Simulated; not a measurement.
## Mn2In2Se5 (R-3m) as a conductor: channels at the Fermi level

Is Mn2In2Se5 (R-3m) a good ballistic conductor along one low-index direction?

Calculated with an electronic-structure code; plane-wave DFT, PBE, PAW files, collinear spin; ballistic transport by layer matching (Landauer), zero bias.

In doubt: warnings of the run leave room for a lower electronic state, so energies may not be the lowest and differences between runs may mislead.

**1. The structure**

The structure is trigonal, space group R-3m (No. 166). Conventional cell: a = 4.066 Å, b = 4.066 Å, c = 49.176 Å, α = 90.00°, β = 90.00°, γ = 120.00°. Nearest to Mn lie 6 Se at 2.68 to 2.83 Å. Nearest to In lie 4 Se at 2.57 to 2.66 Å. Se has 3 In at 2.66 Å nearest. Nearest to Se lie 1 In at 2.57 Å and 3 Mn at 2.68 Å. Se has 6 Mn at 2.83 Å nearest. Farther neighbours and most contacts between anions are not listed.

**2. Ground state**

A single point of the primitive cell comes first: the pressure, the moment and the density of states show where the cell and the Fermi level stand.

Input file input.yaml:

```yaml
crystal:
  lattice:
    - [2.0329136016, 1.1737032151, 16.3921123563]
    - [-2.0329136016, 1.1737032151, 16.3921123563]
    - [0.0, -2.3474064303, 16.3921123563]
  atoms:
    - { symbol: Mn, position: [0.301107, 0.301107, 0.301107], spin: 3.5 }
    - { symbol: Mn, position: [0.698893, 0.698893, 0.698893], spin: 3.5 }
    - { symbol: In, position: [0.44403, 0.44403, 0.44403] }
    - { symbol: In, position: [0.55597, 0.55597, 0.55597] }
    - { symbol: Se, position: [0.863799, 0.863799, 0.863799] }
    - { symbol: Se, position: [0.136201, 0.136201, 0.136201] }
    - { symbol: Se, position: [0.608185, 0.608185, 0.608185] }
    - { symbol: Se, position: [0.391815, 0.391815, 0.391815] }
    - { symbol: Se, position: [1.0, 0.0, 0.0] }
magnetization:
  spin_polarized: true
hamiltonian:
  xc: pbe
scf:
  occupations: { method: methfessel_paxton, width: 0.05 }
kpoints:
  mp_grid: { grid: [12, 12, 12] }
output:
  dos: { projected: false, e_range: [-8, 6], de: 0.05 }
  forces: true
  stress: true
```

The run is started by

```bash
$ dft run input.yaml --threads 2 --pin off --max-ram 4096MiB --backend cpu --events-out ev --progress --plain --runs-dir out
```

Numbers of over 12 decimals in the logs are rounded to 6 here.

Output:

```text
basis.fft_grid_basis auto: the FFT boxes are laid along the combinations [[1, 0, -1], [0, 1, -1], [0, 0, 1]] of the cell's own vectors, 4.066, 4.066 and 16.559 Å long. The dense box has 30×30×120 points. Along the cell's own vectors, as sized, it would have 120×120×120, 16.00 times as many. Of the 12 symmetry operations that the crystal satisfies within crystal.symmetry.tolerance (time reversal apart; of a slab, thos [...]
Engine: dft, aarch64-unknown-linux-gnu
Pseudopotentials: kind: paw
Pseudopotential: Mn, paw, valence charge 15, recommended cutoff 420 eV (normal), Mn.paw
Pseudopotential: In, paw, valence charge 13, recommended cutoff 420 eV (normal), In.paw
Pseudopotential: Se, paw, valence charge 16, recommended cutoff 420 eV (normal), Se.paw
Functional definition: PBE
  parameter kappa = 0.804
  parameter beta = 0.066725
  exchange = pbe_x(kappa = kappa, mu = beta*pi^2/3)
  correlation = pbe_c(beta = beta)
Crystal: 9 atoms, lattice volume = 234.673 Å³
Basis set: ecut = 420 eV, 4597 PW (Γ), FFT grids on a1−a3, a2−a3, a3, exchange–correlation on 60×60×240 points (8 copies of the dense FFT grid, shifted against one another)
Bands: 86, of which v1, the nominal top of the filled ones, is band 68 counted from 1 (67 counted from 0)
Symmetry: 12 space group operations
Space group: R-3m (ITA 166), of the structure as read, at distance tolerance 6.2e-5 Å
Magnetic group: BNS 166.97 (UNI 1327), of the structure as read, at distance tolerance 6.2e-5 Å
k-points: 189 of 1728
Non-local potential: Mn, projectors of the file, l = 0: 3, l = 1: 2, l = 2: 3, l = 3: 1
Non-local potential: In, projectors of the file, l = 0: 2, l = 1: 2, l = 2: 2, l = 3: 2
Non-local potential: Se, projectors of the file, l = 0: 2, l = 1: 2, l = 2: 3, l = 3: 1
PAW form: soft (Blöchl's): semilocal exchange-correlation on the pseudo side does not see the compensation charge
PAW one-centre angular grid: Mn, 590 points (default); XC on 64 Gauss nodes
PAW one-centre angular grid: In, 590 points (default); XC on 64 Gauss nodes
PAW one-centre angular grid: Se, 590 points (default); XC on 64 Gauss nodes
Initial density: superposition of atomic densities (chi_scale 0.1, normalization cell, long waves of neutral atoms (reshape's long-wave potential 2.24 eV rms, cloud 2.62 Å wide))
Starting moments: Σ|m| = 7 μB on 2 of 9 sites
Initial wavefunctions: pseudopotential atomic-orbital guess
Functional: x = pbe(κ = 0.804, μ = 0.219515), c = pbe(β = 0.066725)
SCF iter   1: F=—  HF=-46345.177949 eV  |F-HF|=—  |Δ(HF+E_count)|=         —  Δρ=7.75e-2 (↑7.75e-2 ↓3.72e-2)  dr2=4.21e1  dr2_m=1.07e0  M=7.885 μB ∫|m|=7.916 μB  β_m=0.30  ethr=3.10e-3  ⟨swp⟩=5.9  Hψ=110150  notcnv=0  defer=257
Mixer restart at iter 1: flushing history
preconditioner: auto → Kerker (q_TF=auto, 2.491 Å⁻¹)  [metal: Δε(μ)=0.001 eV  Ē_g=11.233 eV  σ=0.050 eV  W_gap=0.02  n_scr=66 (ndim 8)  ℏωp=20.3 eV  f_vac=0.050  D(μ)=7.48/eV (n_scr^D=60)]
spin=Collinear: Kerker preconditioning applied to the charge; magnetization (m = ρ↑ − ρ↓) channel mixes plain (no charge-response kernel on spin).
SCF iter   2: F=—  HF=-46344.157801 eV  |F-HF|=—  |Δ(HF+E_count)|=    1.02e0  Δρ=4.30e-2 (↑4.30e-2 ↓1.89e-2)  dr2=9.61e0  dr2_m=1.52e0  M=9.224 μB ∫|m|=9.243 μB  β_m=0.39  ethr=3.10e-3  ⟨swp⟩=3.3  Hψ=69353  notcnv=0  defer=3662
SCF iter   3: F=—  HF=-46343.313933 eV  |F-HF|=—  |Δ(HF+E_count)|=   8.44e-1  Δρ=2.02e-2 (↑2.02e-2 ↓1.41e-2)  dr2=3.90e0  dr2_m=4.70e-1  M=9.594 μB ∫|m|=9.617 μB  β_m=0.55  ethr=3.10e-3  ⟨swp⟩=2.3  Hψ=43152  notcnv=0  defer=3557
SCF iter   4: F=—  HF=-46342.813372 eV  |F-HF|=—  |Δ(HF+E_count)|=   5.01e-1  Δρ=5.49e-3 (↑3.53e-3 ↓5.49e-3)  dr2=1.44e0  dr2_m=8.25e-3  M=9.982 μB ∫|m|=10.008 μB  β_m=0.77  ethr=2.87e-3  ⟨swp⟩=2.6  Hψ=42062  notcnv=0  defer=3354
SCF iter   5: F=—  HF=-46342.790743 eV  |F-HF|=—  |Δ(HF+E_count)|=   2.26e-2  Δρ=2.92e-3 (↑2.80e-3 ↓2.92e-3)  dr2=3.43e-1  dr2_m=9.16e-3  M=9.968 μB ∫|m|=9.997 μB  β_m=0.77  ethr=1.06e-3  ⟨swp⟩=2.1  Hψ=40932  notcnv=0  defer=3270
SCF iter   6: F=—  HF=-46342.770820 eV  |F-HF|=—  |Δ(HF+E_count)|=   1.99e-2  Δρ=3.26e-3 (↑2.21e-3 ↓3.26e-3)  dr2=2.81e-1  dr2_m=1.37e-3  M=9.943 μB ∫|m|=9.974 μB  β_m=0.83  ethr=2.53e-4  ⟨swp⟩=2.1  Hψ=62399  notcnv=0  defer=3269
SCF iter   7: F=—  HF=-46342.766505 eV  |F-HF|=—  |Δ(HF+E_count)|=         —  Δρ=3.32e-3 (↑8.00e-4 ↓3.32e-3)  dr2=9.25e-2  dr2_m=5.24e-3  M=9.910 μB ∫|m|=9.942 μB  β_m=0.83  ethr=2.07e-4  ⟨swp⟩=2.0  Hψ=35994  notcnv=0  defer=3269
Mixer restart at iter 7: flushing history
SCF iter   8: F=—  HF=-46342.767441 eV  |F-HF|=—  |Δ(HF+E_count)|=   9.36e-4  Δρ=2.63e-3 (↑2.63e-3 ↓6.24e-4)  dr2=3.65e-2  dr2_m=4.09e-3  M=9.887 μB ∫|m|=9.920 μB  β_m=0.78  ethr=6.80e-5  ⟨swp⟩=2.3  Hψ=61119  notcnv=0  defer=3278
[...]
SCF iter  13: F=—  HF=-46342.759854 eV  |F-HF|=—  |Δ(HF+E_count)|=   3.06e-4  Δρ=4.27e-5 (↑3.86e-5 ↓4.27e-5)  dr2=2.96e-5  dr2_m=1.78e-7  M=9.868 μB ∫|m|=9.903 μB  β_m=0.93  ethr=3.57e-7  ⟨swp⟩=1.6  Hψ=36806  notcnv=0  defer=3292
SCF iter  14: F=—  HF=-46342.758106 eV  |F-HF|=—  |Δ(HF+E_count)|=         —  Δρ=4.05e-5 (↑4.05e-5 ↓3.79e-5)  dr2=1.04e-5  dr2_m=2.07e-6  M=9.873 μB ∫|m|=9.907 μB  β_m=0.93  ethr=2.18e-8  ⟨swp⟩=2.0  Hψ=48958  notcnv=0  defer=3292
Mixer restart at iter 14: flushing history
iteration 14: the input's own smearing fills from here on; a Gaussian of 0.05 eV has filled iterations ahead of it
SCF iter  15: F=—  HF=-46342.758108 eV  |F-HF|=—  |Δ(HF+E_count)|=   1.58e-6  S|Δr|=    0.00e0  Δρ=1.77e-5 (↑1.77e-5 ↓1.05e-5)  dr2=8.28e-6  dr2_m=1.48e-7  M=9.874 μB ∫|m|=9.908 μB  β_m=0.97  ethr=7.67e-9  ⟨swp⟩=2.0  Hψ=49208  notcnv=0  defer=3292
SCF iter  16: F=—  HF=-46342.758108 eV  |F-HF|=—  |Δ(HF+E_count)|=   1.95e-7  S|Δr|=    0.00e0  Δρ=1.34e-5 (↑1.34e-5 ↓7.66e-6)  dr2=3.65e-6  dr2_m=3.48e-8  M=9.874 μB ∫|m|=9.908 μB  β_m=0.86  ethr=6.09e-9  ⟨swp⟩=2.0  Hψ=45497  notcnv=0  defer=3292
SCF iter  17: F=—  HF=-46342.758108 eV  |F-HF|=—  |Δ(HF+E_count)|=   1.48e-7  S|Δr|=    0.00e0  Δρ=7.07e-6 (↑7.07e-6 ↓6.04e-6)  dr2=3.17e-6  dr2_m=3.30e-9  M=9.874 μB ∫|m|=9.908 μB  β_m=0.84  ethr=2.68e-9  ⟨swp⟩=2.0  Hψ=49187  notcnv=0  defer=3292
SCF iter  18: F=—  HF=-46342.758108 eV  |F-HF|=—  |Δ(HF+E_count)|=   3.80e-8  S|Δr|=    0.00e0  Δρ=6.23e-6 (↑6.23e-6 ↓4.88e-6)  dr2=1.16e-6  dr2_m=3.71e-9  M=9.874 μB ∫|m|=9.908 μB  β_m=0.64  ethr=2.33e-9  ⟨swp⟩=1.6  Hψ=33093  notcnv=0  defer=3292
SCF iter  19: F=—  HF=-46342.758108 eV  |F-HF|=—  |Δ(HF+E_count)|=   2.01e-7  S|Δr|=    0.00e0  Δρ=1.95e-6 (↑1.95e-6 ↓1.67e-6)  dr2=4.29e-7  dr2_m=8.06e-10  M=9.874 μB ∫|m|=9.908 μB  β_m=0.76  ethr=8.52e-10  ⟨swp⟩=2.0  Hψ=45495  notcnv=0  defer=3292
SCF iter  20: F=—  HF=-46342.758108 eV  |F-HF|=—  |Δ(HF+E_count)|=   7.17e-9  S|Δr|=    0.00e0  Δρ=1.39e-6 (↑1.39e-6 ↓8.94e-7)  dr2=1.02e-7  dr2_m=6.59e-10  M=9.874 μB ∫|m|=9.908 μB  β_m=0.78  ethr=3.16e-10  ⟨swp⟩=1.5  Hψ=29817  notcnv=0  defer=3292
SCF iter  21: F=-46342.758108 eV  HF=-46342.758108 eV  |F-HF|=1.42e-8  |Δ(HF+E_count)|=  9.31e-10  S|Δr|=    0.00e0  Δρ=7.80e-7 (↑7.80e-7 ↓5.73e-7)  dr2=1.61e-8  dr2_m=1.14e-10  M=9.873 μB ∫|m|=9.908 μB  ethr=7.35e-11  ⟨swp⟩=11.6  Hψ=139936  notcnv=0
SCF 1 converged in 21 iterations: F = -46342.758108 eV  dr2 = 1.61e-8
  greatest PAW one-centre occupation: 1.003 electrons in one spin orbital (limit 2), on the Mn atom at site 1 (counted from 0), in its partial waves of l = 1
WARN: an SCF from antiferromagnetic starting moments (-4.37, 4.37, 0.00, 0.00, 0.00, 0.00, 0.00, 0.00, 0.00 Bohr magnetons, atom by atom) was not made, by what the run has read of turns of its moments that order reads lower: the deck asks for what bars it, or types moments that do (magnetization.spin_polarized, in the input reference, names some of the keys), or the run goes by scf.lower_state_search: light, the default, which as a rule tries one only behind a close that has lost an order of both signs, or on which an open d or half-filled 4f shell of a PAW file has lost a moment that was set nearer to Hund's than to what is left; [rest of the remark cut]
this state was not tested for a lower state beside it, because cold or Methfessel-Paxton smearing, or corrected tetrahedra, fill the levels in a way that the test cannot read (fill_not_monotonic; see scf.lower_state_search)
SCF converged after 21 iterations
Magnetization: 9.8735 μB (72.9367 up, 63.0633 down)
Absolute magnetization: 9.8948 μB (∫|ρ↑−ρ↓|, with the PAW one-centre terms)
Spin contamination: 0.0635 ħ² per cell (⟨S²⟩ above its minimum at these occupations)
Per-site moments (μB) at R_I (Å): [(4.326223, 1.105112), (4.326223, 1.105112), (0.017341, 1.059194), (0.017341, 1.059194), (0.027257, 1.097851), (0.027257, 1.097851), (0.064654, 1.059194), (0.064654, 1.059194), (0.109480, 1.168316)]
Free energy (F): -46342.758108 eV
Harris-Foulkes:  -46342.758108 eV  (|F-HF|=1.42e-8)
Internal energy: -46342.757198 eV  (E = F + TS)
E sigma→0 (E₀):  -46342.757880 eV
Entropy (-TS):   -0.000910 eV (-0.101 meV/atom)
Fermi energy:    8.508280 eV
--- Per-component energies (eV) ---
  E_band       = -2726.521232
  E_kinetic    = 1672.377505
  E_local      = -22416.643159  (includes V_loc(G=0)·N_el)
  E_nonlocal   = -1737.602964
  E_hartree    = 10429.379842
  E_xc         = -1170.690958
  E_vxc        = -969.313538  (∫ρ·V_xc dr)
  E_paw        = -20482.818480  (= ΣΔE_a)
  E_vpaw       = -134.087467  (= ΣTr[D̂ρ^β])
  E_aug_tail   = -0.002910  (compensation charges beyond the density's cutoff)
  E_ewald      = -12636.756074
  E_smearing   = -0.000910  (= −TS)
  E_closure    = -0.000000  (closes the sum)
  Σ components = -46342.758108   (vs F -46342.758108, Δ=0.00e0)
--- Forces (eV/Å), atoms counted from 1 ---
  atom   1  Mn     0.00000000    -0.00000000     0.05992501
  atom   2  Mn     0.00000000     0.00000000    -0.05992501
  atom   3  In     0.00000000     0.00000000    -0.05833686
  atom   4  In     0.00000000    -0.00000000     0.05833686
  atom   5  Se     0.00000000    -0.00000000     0.07662446
  atom   6  Se     0.00000000     0.00000000    -0.07662446
  atom   7  Se     0.00000000    -0.00000000     0.09028275
  atom   8  Se     0.00000000     0.00000000    -0.09028275
  atom   9  Se     0.00000000    -0.00000000     0.00000000
  max |Σ_I F_I| component: 6.94e-17 eV/Å
--- Stress (GPa, compression-positive) ---
       -0.287910       0.000000       0.000000
        0.000000      -0.287910      -0.000000
        0.000000      -0.000000      -0.203719
  P = ⅓ Tr σ = -0.2598 GPa (-2.598 kbar)
--- Band table (eV; the first three rows and the last of 378) ---
  k-point 0 ↑: bands = [... 64 lower, 6.2134, 6.2134, 6.9020, 7.1479, 7.1479, 7.8146, 7.8582, 7.8582, ... 14 higher]
  k-point 1 ↑: bands = [... 64 lower, 5.9623, 6.1555, 6.8167, 6.9355, 7.0846, 7.5805, 7.8074, 8.2145, ... 14 higher]
  k-point 2 ↑: bands = [... 64 lower, 5.8787, 5.9842, 6.5295, 6.8673, 6.8969, 7.1167, 7.6677, 7.6895, ... 14 higher]
  k-point 188 ↓: bands = [... 64 lower, 9.0054, 9.1772, 9.1772, 9.3764, 9.5395, 9.5395, 9.7077, 10.1000, ... 14 higher]
```

The job ended after 7.9 min (2 threads of Arm Neoverse V1, shared host; peak memory 3.3 GiB).

Numbers from this step:

```yaml
free_energy: -46342.7581 eV
energy_at_zero_smearing: -46342.7579 eV
fermi_energy: 8.508 eV
magnetization: 9.873 μB
absolute_magnetization: 9.895 μB
pressure: -0.2598 GPa
```

The density of states has structure finer than the step of the table below, so its rows give means over 0.25 eV, whole bins alone (the curve runs from -8 to 1.2 eV). Peaks (eV: height): total -4.450: 10.8, -3.850: 13.9, -3.050: 28.0, -2.850: 15.7, -2.250: 10.8, 0.900: 12.1, 1.050: 16.7; up -6.900: 4.26, -4.950: 6.10, -3.850: 11.1, -3.050: 23.9, -2.050: 5.07; down -6.850: 4.19, -4.450: 5.81, -4.150: 4.38, -2.750: 7.01, -2.250: 8.83, 0.900: 10.6, 1.050: 14.1.

Cut short of the highest computed levels, where the bands run out. Density of states against energy, zero at the Fermi level; means over each step; values in states/eV a cell:

| energy (eV) | total | up | down |
| --- | --- | --- | --- |
| -7.25 | 0 | 0 | 0 |
| -7.00 | 1.97 | 1.30 | 0.672 |
| -6.75 | 6.09 | 2.99 | 3.10 |
| -6.50 | 4.50 | 2.61 | 1.88 |
| -6.25 | 2.98 | 1.04 | 1.93 |
| -6.00 | 0.468 | 0.0582 | 0.410 |
| -5.75 | 0.648 | 0.648 | 0 |
| -5.50 | 1.11 | 1.11 | 0 |
| -5.25 | 1.47 | 0.938 | 0.536 |
| -5.00 | 4.51 | 3.15 | 1.36 |
| -4.75 | 5.82 | 4.17 | 1.66 |
| -4.50 | 9.30 | 4.52 | 4.78 |
| -4.25 | 9.45 | 5.76 | 3.69 |
| -4.00 | 10.7 | 7.19 | 3.48 |
| -3.75 | 9.42 | 6.30 | 3.12 |
| -3.50 | 9.57 | 5.72 | 3.85 |
| -3.25 | 11.0 | 6.28 | 4.71 |
| -3.00 | 18.6 | 13.8 | 4.77 |
| -2.75 | 13.1 | 6.94 | 6.17 |
| -2.50 | 8.86 | 4.17 | 4.69 |
| -2.25 | 7.63 | 2.35 | 5.27 |
| -2.00 | 5.20 | 3.41 | 1.80 |
| -1.75 | 3.75 | 2.57 | 1.18 |
| -1.50 | 3.24 | 2.46 | 0.775 |
| -1.25 | 1.85 | 1.68 | 0.169 |
| -1.00 | 2.32 | 2.32 | 0 |
| -0.75 | 2.20 | 2.20 | 7.1e-5 |
| -0.50 | 1.60 | 1.59 | 0.00904 |
| -0.25 | 1.86 | 1.81 | 0.0506 |
| 0.00 | 1.47 | 0.978 | 0.490 |
| 0.25 | 1.61 | 0.132 | 1.48 |
| 0.50 | 3.12 | 0.472 | 2.65 |
| 0.75 | 6.51 | 1.31 | 5.20 |
| 1.00 | 11.7 | 2.02 | 9.70 |

The pressure of -0.26 GPa shows that this functional would shrink the cell, by an amount that the stiffness sets; the lattice is kept as given.

(Continued in part 2 of 2.)

[Logs are printed without paths, hosts, clocks, repeated set-up lines and the standing remarks that a program may print on its own settings, such as how far it seeks lower states.]

[Hosts, paths, dates, database ids (printed as entryN), source tags and the programs' standing remarks are cut or masked in the printed files.]
